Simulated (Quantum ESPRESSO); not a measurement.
The O K edge of atom 3 in DyAlO3 (Pm-3m), with 2 Al at 1.86 Å (linear, site symmetry 4/mmm), was computed in 2 ways: full core hole (charged cell) and no core hole. Program and functional: Quantum ESPRESSO XSpectra, LDA, without spin-orbit coupling, Lorentzian half width 0.3 eV up to 4 eV, rising linearly to 2.5 eV at 25 eV; cells of 5 and 10 atoms (the run without a hole in the smaller).

Each run is counted from its own lowest empty level or Fermi level and scaled to a mean of 1 over its first 20 eV. (XSpectra's own axis starts at xe0, in the gap; it has been shifted.)

| E (eV) | run 1 | run 2 |
| --- | --- | --- |
| -2.0 | 0.03 | 0.03 |
| -1.0 | 0.04 | 0.05 |
| 0.0 | 0.06 | 0.11 |
| 1.0 | 0.20 | 0.42 |
| 2.0 | 0.59 | 1.36 |
| 3.0 | 1.27 | 1.89 |
| 4.0 | 1.75 | 0.83 |
| 5.0 | 0.87 | 0.47 |
| 6.0 | 0.72 | 0.74 |
| 7.0 | 0.96 | 1.19 |
| 8.0 | 0.93 | 1.35 |
| 9.0 | 0.95 | 1.62 |
| 10.0 | 1.30 | 1.97 |
| 11.0 | 1.63 | 1.72 |
| 12.0 | 1.72 | 1.27 |
| 13.0 | 1.54 | 0.98 |
| 14.0 | 1.29 | 0.81 |
| 15.0 | 1.01 | 0.66 |
| 16.0 | 0.83 | 0.61 |
| 17.0 | 0.78 | 0.62 |
| 18.0 | 0.78 | 0.64 |
| 19.0 | 0.77 | 0.65 |
| 20.0 | 0.74 | 0.63 |
| 21.0 | 0.69 | 0.59 |
| 22.0 | 0.63 | 0.57 |
| 23.0 | 0.61 | 0.58 |
| 24.0 | 0.63 | 0.61 |
| 25.0 | 0.65 | 0.63 |
| 26.0 | 0.66 | 0.63 |
| 27.0 | 0.64 | 0.61 |
| 28.0 | 0.62 | 0.59 |
| 29.0 | 0.60 | 0.58 |
| 30.0 | 0.58 | 0.57 |
| 31.0 | 0.56 | 0.56 |
| 32.0 | 0.55 | 0.56 |

Question: Which run is which?

Run 1: no core hole (area from −2 to 6 eV 4.9, main maxima 2.9 eV (1.27), 4.0 eV (1.76), 7.3 eV (1.02) and 11.9 eV (1.73)). Run 2: full core hole (charged cell) (area from −2 to 6 eV 5.3, main maxima 2.8 eV (1.95), 10.0 eV (1.98) and 18.7 eV (0.65)). With each curve scaled to its own mean, the area from −2 to 6 eV with the hole is 5.3 against 4.9, and the centre of weight from −1 to 20 eV moves by -1.0 eV; the shape changes all the same, by 40 % r.m.s.

Measured cost of this study's runs, whether or not they are used above (LDA, DyAlO3, cutoff 50 Ry), on shared hosts:

| program | run | atoms | k-mesh | core hole | hardware | wall time |
| --- | --- | --- | --- | --- | --- | --- |
| Quantum ESPRESSO's pw.x | SCF | 5 | 7×7×7 | – | 4 MPI ranks of Intel Xeon Platinum 8488C (Sapphire Rapids) | 12 s |
| Quantum ESPRESSO's xspectra.x | a stored spectrum broadened anew | 5 | 6×6×6 | – | 1 thread of Intel Xeon Platinum 8488C (Sapphire Rapids) | 4.6 s |
| Quantum ESPRESSO's pw.x | SCF | 10 | 5×5×5 | FCH | 4 MPI ranks of Intel Xeon Platinum 8488C (Sapphire Rapids) | 27 s |
| Quantum ESPRESSO's xspectra.x | a stored spectrum broadened anew | 10 | 6×6×6 | FCH | 1 thread of Intel Xeon Platinum 8488C (Sapphire Rapids) | 5.3 s |

Each time is that of one step. Some steps read the files of earlier runs, which need not all be listed here.

[Hosts, paths, dates, database ids (printed as entryN), source tags and the programs' standing remarks are cut or masked in the printed files.]

[Lists of maxima count a maximum above −3 eV only where it reaches 4 % of the highest in the window and stands out from its surroundings by 2 % of it (1.5 % where it reaches 55 %); shoulders and weaker maxima are passed over, and of the rest the first, up to two pre-edge ones and the few strongest are named.]

[This study's Quantum ESPRESSO runs used version 7.5.]
